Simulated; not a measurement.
# InS (model structure) sheet: optical absorption

Aim: how much light one layer of InS (model structure) absorbs, and at which energies. The structure is a model built here, which may or may not match a known phase.

Program: an electronic-structure code. Level of theory: DFT, PBE, plane-wave PAW, default files, scalar-relativistic, independent-particle optical response without local fields. Results are calculated unless marked as measured.

## 1. Starting point

The cell holds 4 atoms: 2 In and 2 S. Cell: a = 5.897 Å, b = 5.897 Å, c = 29.672 Å, α = 90.0°, β = 90.0°, γ = 141.4°. All Se replaced by S in a single layer of InSe. Vacuum lies along c. The height across the vacuum is the one that the program set for its solve, not the one typed.

## 2. Relaxation

Spectra hang on bond lengths, so the cell is first brought to its minimum.

This step: DFT, PBE, plane-wave PAW, default files, scalar-relativistic, relaxation.

The input, input.yaml:

```yaml
crystal:
  lattice:
    - [5.89698013, 0.0, 0.0]
    - [-4.60851049, 3.6791311, 0.0]
    - [0.0, 0.0, 19.09573799]
  atoms:
    - { symbol: In, position: [0.0, 0.0, 0.49892623] }
    - { symbol: In, position: [0.76663715, 0.23336285, 0.50107377] }
    - { symbol: S, position: [0.59210865, 0.40789135, 0.42311832] }
    - { symbol: S, position: [0.1745285, 0.8254715, 0.57688168] }
  periodic: [true, true, false]
kpoints:
  mp_grid: { grid: [7, 7, 1] }
scf:
  occupations: { method: fermi_dirac, width: 0.05 }
hamiltonian:
  xc: pbe
  pseudopotentials: { kind: paw }
output:
  forces: true
  stress: true
relax:
  f_tol: 0.02
  max_steps: 50
  cell: {}
```

On the command line:

```console
$ dft run input.yaml --threads 4 --pin off --max-ram 8192MiB --backend cpu --events-out ev --progress --plain --runs-dir out
```

Numbers of over 12 decimals in the logs are rounded to 6 here.

Log:

```text
Warning: crystal.periodic: the lattice vector that does not repeat stood 0.000° off the slab's normal, 19.096 Å along it as the deck builds it. The run solves the slab on a vector along the normal, 29.672 Å long, with every atom where it was (on the deck's vector they left 16.16 Å outside them, and the widest stretch free of ions among them is 1.45 Å). A fractional position that the run reports is one of the run's ce [...]
crystal.periodic: the lattice vector that does not repeat stood 0.000° off the slab's normal, 19.096 Å along it as the deck builds it. The run solves the slab on a vector along the normal, 29.672 Å long, with every atom where it was (on the deck's vector they left 16.16 Å outside them, and the widest stretch free of ions among them is 1.45 Å). A fractional position that the run reports is one of the run's cell, which [...]
Engine: dft, x86_64-unknown-linux-gnu
Pseudopotentials: kind: paw
Pseudopotential: In, paw, valence charge 13, recommended cutoff 420 eV (normal), In.paw
Pseudopotential: S, paw, valence charge 6, recommended cutoff 420 eV (normal), S.paw
Functional definition: PBE
  parameter kappa = 0.804
  parameter beta = 0.066725
  exchange = pbe_x(kappa = kappa, mu = beta*pi^2/3)
  correlation = pbe_c(beta = beta)
Crystal: 4 atoms, lattice volume = 643.766 Å³
Basis set: ecut = 420 eV, 12587 PW (Γ), exchange–correlation on 80×80×400 points (8 copies of the dense FFT grid, shifted against one another)
Bands: 23, of which v1, the nominal top of the filled ones, is band 19 counted from 1 (18 counted from 0)
Symmetry: 4 space group operations
Space group: C2/m (ITA 12), of the structure as read, at distance tolerance 8.6e-5 Å
k-points: 16 of 49
Non-local potential: In, projectors of the file, l = 0: 2, l = 1: 2, l = 2: 2, l = 3: 2
Non-local potential: S, projectors of the file, l = 0: 2, l = 1: 2, l = 2: 2
PAW form: soft (Blöchl's): semilocal exchange-correlation on the pseudo side does not see the compensation charge
PAW one-centre angular grid: In, 590 points (default); XC on 64 Gauss nodes
PAW one-centre angular grid: S, 110 points (default); XC on 64 Gauss nodes
Initial density: superposition of atomic densities (neutral atoms: chi_scale 0, normalization atom), corrected by the library's trained network
Initial wavefunctions: pseudopotential atomic-orbital guess
Functional: x = pbe(κ = 0.804, μ = 0.219515), c = pbe(β = 0.066725)
SCF iter   1: F=—  HF=-13001.378704 eV  |F-HF|=—  |Δ(HF+E_count)|=         —  Δρ=8.21e-4  dr2=3.19e-3  ethr=1.77e-3  ⟨swp⟩=11.8  Hψ=2643  notcnv=0
preconditioner: auto → Resta (q_TF=auto, 1.702 Å⁻¹)  ε∞=1.5  [insulator: Δε(μ)=2.002 eV  Ē_g=13.210 eV  σ=0.050 eV  W_gap=1.00  n_scr=42 (ndim 8)  ℏωp=9.0 eV  f_vac=0.793  D(μ)=0.00/eV (n_scr^D=0)  ε∞_Penn≈1.5  vacuum switching on, ρ_ref=1.3e-2 e/Å³]
SCF iter   2: F=—  HF=-13001.379979 eV  |F-HF|=—  |Δ(HF+E_count)|=   1.27e-3  Δρ=3.94e-4  dr2=7.60e-4  ethr=8.41e-6  ⟨swp⟩=3.1  Hψ=1175  notcnv=0
SCF iter   3: F=—  HF=-13001.380724 eV  |F-HF|=—  |Δ(HF+E_count)|=   7.45e-4  Δρ=1.47e-4  dr2=2.93e-4  ethr=2.00e-6  ⟨swp⟩=3.8  Hψ=878  notcnv=0
SCF iter   4: F=—  HF=-13001.380722 eV  |F-HF|=—  |Δ(HF+E_count)|=   1.34e-6  Δρ=2.87e-5  dr2=6.10e-6  ethr=7.72e-7  ⟨swp⟩=3.2  Hψ=784  notcnv=0
SCF iter   5: F=—  HF=-13001.380582 eV  |F-HF|=—  |Δ(HF+E_count)|=   1.40e-4  Δρ=1.03e-5  dr2=8.79e-7  ethr=1.60e-8  ⟨swp⟩=3.2  Hψ=817  notcnv=0
SCF iter   6: F=—  HF=-13001.380584 eV  |F-HF|=—  |Δ(HF+E_count)|=   1.78e-6  Δρ=3.47e-6  dr2=1.05e-7  ethr=2.31e-9  ⟨swp⟩=3.1  Hψ=718  notcnv=0
SCF iter   7: F=-13001.380584 eV  HF=-13001.380584 eV  |F-HF|=4.04e-9  |Δ(HF+E_count)|=   1.40e-7  Δρ=1.10e-6  dr2=1.16e-8  ethr=2.63e-10  ⟨swp⟩=6.1  Hψ=1765  notcnv=0
SCF 1 converged in 7 iterations: F = -13001.380584 eV  dr2 = 1.16e-8
  greatest PAW one-centre occupation: 0.983 electrons in one spin orbital (limit 2), on the In atom at site 1 (counted from 0), in its partial waves of l = 2
relax step   1: F+E_penalty+E_count = -13001.38058365 eV  Δ(F+E_penalty+E_count) = +0.000e0 eV  max|allowed force component| = 1.363e0 eV/Å  Δτ_max = 0.0000 Å  P = +1.517 N/m  Ω = 643.766 Å³  fix = [c, alpha, beta]  reactions: c +0.000 N/m; alpha +0.000, beta +0.000 N/m/rad  (7 SCF iters, dr2 threshold 1.00e-7 eV, accepted)
Crystal: 4 atoms, lattice volume = 650.494 Å³
Basis set: ecut = 420 eV, 12743 PW (Γ), exchange–correlation on 80×80×400 points (8 copies of the dense FFT grid, shifted against one another)
Initial density: handed on by an earlier stage of this run
Initial wavefunctions: those handed on with the density
iter 1 solved again at ethr=4.11e-4 eV; its pass at ethr=3.10e-3 eV (dr2=1.56e-1 eV) is discarded
SCF iter   1: F=—  HF=-13001.652110 eV  |F-HF|=—  |Δ(HF+E_count)|=         —  Δρ=5.21e-3  dr2=1.55e-1  ethr=4.11e-4  ⟨swp⟩=2.2  Hψ=3441  notcnv=0
preconditioner: auto → Resta (q_TF=auto, 1.699 Å⁻¹)  ε∞=1.5  [insulator: Δε(μ)=1.895 eV  Ē_g=13.253 eV  σ=0.050 eV  W_gap=1.00  n_scr=46 (ndim 8)  ℏωp=9.0 eV  f_vac=0.795  D(μ)=0.00/eV (n_scr^D=0)  ε∞_Penn≈1.5  vacuum switching on, ρ_ref=1.3e-2 e/Å³]
SCF iter   2: F=—  HF=-13001.604550 eV  |F-HF|=—  |Δ(HF+E_count)|=   4.76e-2  Δρ=2.39e-3  dr2=2.30e-2  ethr=4.08e-4  ⟨swp⟩=3.7  Hψ=786  notcnv=0
SCF iter   3: F=—  HF=-13001.599976 eV  |F-HF|=—  |Δ(HF+E_count)|=   4.57e-3  Δρ=7.11e-4  dr2=4.84e-3  ethr=6.06e-5  ⟨swp⟩=3.7  Hψ=928  notcnv=0
SCF iter   4: F=—  HF=-13001.599101 eV  |F-HF|=—  |Δ(HF+E_count)|=   8.75e-4  Δρ=1.84e-4  dr2=2.67e-4  ethr=1.27e-5  ⟨swp⟩=3.0  Hψ=729  notcnv=0
SCF iter   5: F=—  HF=-13001.599012 eV  |F-HF|=—  |Δ(HF+E_count)|=   8.89e-5  Δρ=6.51e-5  dr2=2.96e-5  ethr=7.03e-7  ⟨swp⟩=3.1  Hψ=800  notcnv=0
SCF iter   6: F=—  HF=-13001.599025 eV  |F-HF|=—  |Δ(HF+E_count)|=   1.35e-5  Δρ=1.86e-5  dr2=1.82e-6  ethr=7.80e-8  ⟨swp⟩=3.1  Hψ=714  notcnv=0
SCF iter   7: F=-13001.599026 eV  HF=-13001.599026 eV  |F-HF|=8.39e-8  |Δ(HF+E_count)|=   8.13e-7  Δρ=3.98e-6  dr2=8.25e-8  ethr=1.05e-9  ⟨swp⟩=6.8  Hψ=1958  notcnv=0
SCF 2 converged in 7 iterations: F = -13001.599026 eV  dr2 = 8.25e-8
relax step   2: F+E_penalty+E_count = -13001.59902630 eV  Δ(F+E_penalty+E_count) = -2.184e-1 eV  max|allowed force component| = 1.176e0 eV/Å  Δτ_max = 0.1998 Å  P = +0.736 N/m  Ω = 650.494 Å³  energy of the carried Pulay correction = -2.308e-4 eV  fix = [c, alpha, beta]  reactions: c +0.000 N/m; alpha -0.000, beta +0.000 N/m/rad  (7 SCF iters, dr2 threshold 4.00e-7 eV, accepted)
Crystal: 4 atoms, lattice volume = 652.324 Å³
Basis set: ecut = 420 eV, 12795 PW (Γ), exchange–correlation on 80×80×400 points (8 copies of the dense FFT grid, shifted against one another)
iter 1 solved again at ethr=3.04e-4 eV; its pass at ethr=3.10e-3 eV (dr2=1.15e-1 eV) is discarded
SCF iter   1: F=—  HF=-13001.777855 eV  |F-HF|=—  |Δ(HF+E_count)|=         —  Δρ=4.53e-3  dr2=1.16e-1  ethr=3.04e-4  ⟨swp⟩=2.6  Hψ=3377  notcnv=0
preconditioner: auto → Resta (q_TF=auto, 1.699 Å⁻¹)  ε∞=1.5  [insulator: Δε(μ)=2.047 eV  Ē_g=13.105 eV  σ=0.050 eV  W_gap=1.00  n_scr=50 (ndim 8)  ℏωp=9.0 eV  f_vac=0.790  D(μ)=0.00/eV (n_scr^D=0)  ε∞_Penn≈1.5  vacuum switching on, ρ_ref=1.2e-2 e/Å³]
SCF iter   2: F=—  HF=-13001.748461 eV  |F-HF|=—  |Δ(HF+E_count)|=   2.94e-2  Δρ=2.25e-3  dr2=1.92e-2  ethr=3.04e-4  ⟨swp⟩=3.0  Hψ=618  notcnv=0
SCF iter   3: F=—  HF=-13001.746822 eV  |F-HF|=—  |Δ(HF+E_count)|=   1.64e-3  Δρ=6.67e-4  dr2=4.90e-3  ethr=5.06e-5  ⟨swp⟩=2.3  Hψ=745  notcnv=0
SCF iter   4: F=—  HF=-13001.745899 eV  |F-HF|=—  |Δ(HF+E_count)|=   9.23e-4  Δρ=1.79e-4  dr2=2.19e-4  ethr=1.29e-5  ⟨swp⟩=3.1  Hψ=620  notcnv=0
SCF iter   5: F=—  HF=-13001.745833 eV  |F-HF|=—  |Δ(HF+E_count)|=   6.64e-5  Δρ=5.24e-5  dr2=1.20e-5  ethr=5.76e-7  ⟨swp⟩=2.9  Hψ=776  notcnv=0
SCF iter   6: F=—  HF=-13001.745841 eV  |F-HF|=—  |Δ(HF+E_count)|=   7.80e-6  Δρ=1.56e-5  dr2=1.37e-6  ethr=3.15e-8  ⟨swp⟩=3.1  Hψ=783  notcnv=0
SCF iter   7: F=-13001.745841 eV  HF=-13001.745841 eV  |F-HF|=5.61e-8  |Δ(HF+E_count)|=   6.04e-7  Δρ=3.73e-6  dr2=6.27e-8  ethr=1.05e-9  ⟨swp⟩=6.4  Hψ=1908  notcnv=0
SCF 3 converged in 7 iterations: F = -13001.745841 eV  dr2 = 6.27e-8
relax step   3: F+E_penalty+E_count = -13001.74584118 eV  Δ(F+E_penalty+E_count) = -1.468e-1 eV  max|allowed force component| = 6.219e-1 eV/Å  Δτ_max = 0.2000 Å  P = -0.297 N/m  Ω = 652.324 Å³  energy of the carried Pulay correction = -2.932e-4 eV  fix = [c, alpha, beta]  reactions: c +0.000 N/m; alpha -0.000, beta +0.000 N/m/rad  (7 SCF iters, dr2 threshold 4.00e-7 eV, accepted)
[...]
relax step   4: F+E_penalty+E_count = -13001.77943949 eV  Δ(F+E_penalty+E_count) = -3.360e-2 eV  max|allowed force component| = 8.143e-2 eV/Å  Δτ_max = 0.0330 Å  P = -0.092 N/m  Ω = 654.009 Å³  energy of the carried Pulay correction = -3.504e-4 eV  fix = [c, alpha, beta]  reactions: c -0.000 N/m; alpha +0.000, beta -0.000 N/m/rad  (6 SCF iters, dr2 threshold 4.00e-7 eV, accepted)
[...]
relax step   5: F+E_penalty+E_count = -13001.78038827 eV  Δ(F+E_penalty+E_count) = -9.488e-4 eV  max|allowed force component| = 3.149e-3 eV/Å  Δτ_max = 0.0100 Å  P = -0.009 N/m  Ω = 653.668 Å³  energy of the carried Pulay correction = -3.388e-4 eV  fix = [c, alpha, beta]  reactions: c -0.000 N/m; alpha +0.000, beta -0.000 N/m/rad  (5 SCF iters, dr2 threshold 4.00e-7 eV, accepted)
Initial wavefunctions: pseudopotential atomic-orbital guess (no wavefunctions were taken with the density)
iter 1 solved again at ethr=8.87e-8 eV; its pass at ethr=3.10e-3 eV (dr2=3.37e-5 eV) is discarded
SCF iter   1: F=—  HF=-13001.780784 eV  |F-HF|=—  |Δ(HF+E_count)|=         —  Δρ=1.21e-5  dr2=2.12e-7  ethr=8.87e-8  ⟨swp⟩=5.8  Hψ=4616  notcnv=0
preconditioner: auto → Resta (q_TF=auto, 1.698 Å⁻¹)  ε∞=1.5  [insulator: Δε(μ)=2.020 eV  Ē_g=13.150 eV  σ=0.050 eV  W_gap=1.00  n_scr=50 (ndim 8)  ℏωp=9.0 eV  f_vac=0.792  D(μ)=0.00/eV (n_scr^D=0)  ε∞_Penn≈1.5  vacuum switching on, ρ_ref=1.3e-2 e/Å³]
SCF iter   2: F=—  HF=-13001.780697 eV  |F-HF|=—  |Δ(HF+E_count)|=   8.77e-5  Δρ=5.58e-6  dr2=4.14e-8  ethr=5.57e-10  ⟨swp⟩=2.9  Hψ=887  notcnv=0
SCF iter   3: F=—  HF=-13001.780704 eV  |F-HF|=—  |Δ(HF+E_count)|=   7.69e-6  Δρ=1.50e-6  dr2=3.40e-9  ethr=1.09e-10  ⟨swp⟩=2.9  Hψ=765  notcnv=0
SCF iter   4: F=—  HF=-13001.780706 eV  |F-HF|=—  |Δ(HF+E_count)|=   1.25e-6  Δρ=1.45e-7  dr2=1.57e-10  ethr=8.96e-12  ⟨swp⟩=3.2  Hψ=900  notcnv=0
SCF iter   5: F=-13001.780706 eV  HF=-13001.780706 eV  |F-HF|=2.22e-9  |Δ(HF+E_count)|=  3.60e-10  Δρ=5.31e-8  dr2=1.96e-11  ethr=1.00e-12  ⟨swp⟩=9.2  Hψ=2649  notcnv=0
SCF 6 converged in 5 iterations: F = -13001.780706 eV  dr2 = 1.96e-11
relax step   6: F+E_penalty+E_count = -13001.78070560 eV  Δ(F+E_penalty+E_count) = -3.173e-4 eV  max|allowed force component| = 3.130e-3 eV/Å  Δτ_max = 0.0000 Å  P = -0.011 N/m  Ω = 653.668 Å³  fix = [c, alpha, beta]  reactions: c -0.000 N/m; alpha +0.000, beta -0.000 N/m/rad  stress off target by 1.81e-2 N/m on what of the cell is left free  SCF on the basis re-selected at this cell (its energy is not comparable with the rows above)  (5 SCF iters)
basis re-selected at this cell: Δ(F+E_penalty+E_count) = -3.173e-4 eV, ΔP = -0.001 N/m vs the last step (what re-selecting the basis moved, of the pressure what is left beyond the Pulay correction that the steps carried, after the strain that the cell walked since its last selection, with what the two solves' SCF thresholds leave and, on support functions, any second-order correction that the steps lacked; it is no m [...]
SCF converged after 5 iterations
Free energy (F): -13001.780706 eV
Harris-Foulkes:  -13001.780706 eV  (|F-HF|=2.22e-9)
Internal energy: -13001.780706 eV  (E = F + TS)
E sigma→0 (E₀):  -13001.780706 eV
Fermi energy:    -4.781428 eV
--- Per-component energies (eV) ---
  E_band       = -580.611082
  E_kinetic    = 696.694676
  E_local      = -39860.860843  (includes V_loc(G=0)·N_el)
  E_nonlocal   = 792.255473
  E_hartree    = 19390.182442
  E_xc         = -622.878642
  E_vxc        = -370.762701  (∫ρ·V_xc dr)
  E_paw        = -9511.566754  (= ΣΔE_a)
  E_vpaw       = -618.302821  (= ΣTr[D̂ρ^β])
  E_aug_tail   = 0.000055  (compensation charges beyond the density's cutoff)
  E_ewald      = 16114.392886
  E_smearing   = -0.000000  (= −TS)
  E_closure    = -0.000000  (closes the sum)
  Σ components = -13001.780706   (vs F -13001.780706, Δ=0.00e0)
--- Forces (eV/Å), atoms counted from 1 ---
  atom   1  In     0.00088278    -0.00030916     0.00290791
  atom   2  In    -0.00088278     0.00030916    -0.00290791
  atom   3  S     -0.00313026     0.00109625     0.00198657
  atom   4  S      0.00313026    -0.00109625    -0.00198657
  max |Σ_I F_I| component: 0.00e0 eV/Å
--- 2D stress c σ (N/m, compression-positive) ---
       -0.005030      -0.004562       0.000000
       -0.004562      -0.016459      -0.000000
        0.000000      -0.000000      -0.000000
  P = ½ c Tr σ = -0.0107 N/m
--- Relaxed structure (5 steps of the walk, 5 accepted, 1 SCFs on fresh bases) ---
  F+E_penalty+E_count = -13001.78070560 eV   max|allowed force component| = 3.130e-3 eV/Å   (the final SCF, on the basis selected at the relaxed cell)
  cell:  # Å, volume = 653.6682 Å³
    - [5.894999, 0.037896, 0]
    - [-4.583319, 3.707511, 0]
    - [0, 0, 29.672450]
  atoms:
    - { symbol: In, position: [0.00608222, -0.00608222, 0.310667] }
    - { symbol: In, position: [0.760555, 0.239445, 0.332884] }
    - { symbol: S, position: [0.599217, 0.400783, 0.269221] }
    - { symbol: S, position: [0.167420, 0.832580, 0.374330] }
```

It took 29 s on 4 threads of Intel Xeon Platinum 8259CL at 2.50GHz (Skylake/Cascade Lake), shared host; peak memory 1.1 GiB; 1.8 min of CPU time.

With the open boundary the program solves in a cell lengthened to 29.7 Å along the normal; volumes below are of that cell.

The steps of the relaxation:

| step | energy less that of the first step (eV) | largest force component (eV/Å) | volume (Å³) |
| --- | --- | --- | --- |
| 1 | 0.0000 | 1.3632 | 643.77 |
| 2 | -0.2184 | 1.1764 | 650.49 |
| 3 | -0.3653 | 0.6219 | 652.32 |
| 4 | -0.3989 | 0.0814 | 654.01 |
| 5 | -0.3998 | 0.0031 | 653.67 |
| 6* | -0.4001 | 0.0031 | 653.67 |

Relaxation steps marked * repeat the geometry before them on a plane-wave basis chosen anew for their cell, so energy and pressure can jump there.

Forces are held to the 4 operations that the run works with; a distortion that breaks them can't arise in this run.

| cell as run | before | after | change |
| --- | --- | --- | --- |
| a (Å) | 5.897 | 5.895 | -0.0 % |
| b (Å) | 5.897 | 5.895 | -0.0 % |
| γ (°) | 141.40 | 140.66 | -0.5 % |

The atoms that moved most (Å, along periodic axes as changes of fractional coordinates times the final cell, across vacuum about the mean position):

| atom | dx | dy | dz | length |
| --- | --- | --- | --- | --- |
| In2 | -0.064 | 0.022 | 0.309 | 0.316 |
| In1 | 0.064 | -0.022 | -0.309 | 0.316 |
| S3 | 0.074 | -0.026 | -0.091 | 0.121 |
| S4 | -0.074 | 0.026 | 0.091 | 0.121 |

Final coordinates:

```cif
data_structure
_symmetry_space_group_name_H-M 'P 1'
_symmetry_Int_Tables_number 1
_cell_length_a 5.8951
_cell_length_b 5.8951
_cell_length_c 29.6724
_cell_angle_alpha 90.000
_cell_angle_beta 90.000
_cell_angle_gamma 140.662
_cell_volume 653.67
loop_
_atom_site_label
_atom_site_type_symbol
_atom_site_fract_x
_atom_site_fract_y
_atom_site_fract_z
_atom_site_occupancy
In1 In 0.00608 0.99392 0.31067 1
In2 In 0.76055 0.23945 0.33288 1
S3 S 0.59922 0.40078 0.26922 1
S4 S 0.16742 0.83258 0.37433 1
```

The relaxation ends with a largest force component of 0.0031 eV/Å.

[end of part 1 of 3]

[Logs are printed without paths, hosts, clocks, repeated set-up lines and the standing remarks that a program may print on its own settings, such as how far it seeks lower states.]

[Hosts, paths, dates, database ids (printed as entryN), source tags and the programs' standing remarks are cut or masked in the printed files.]
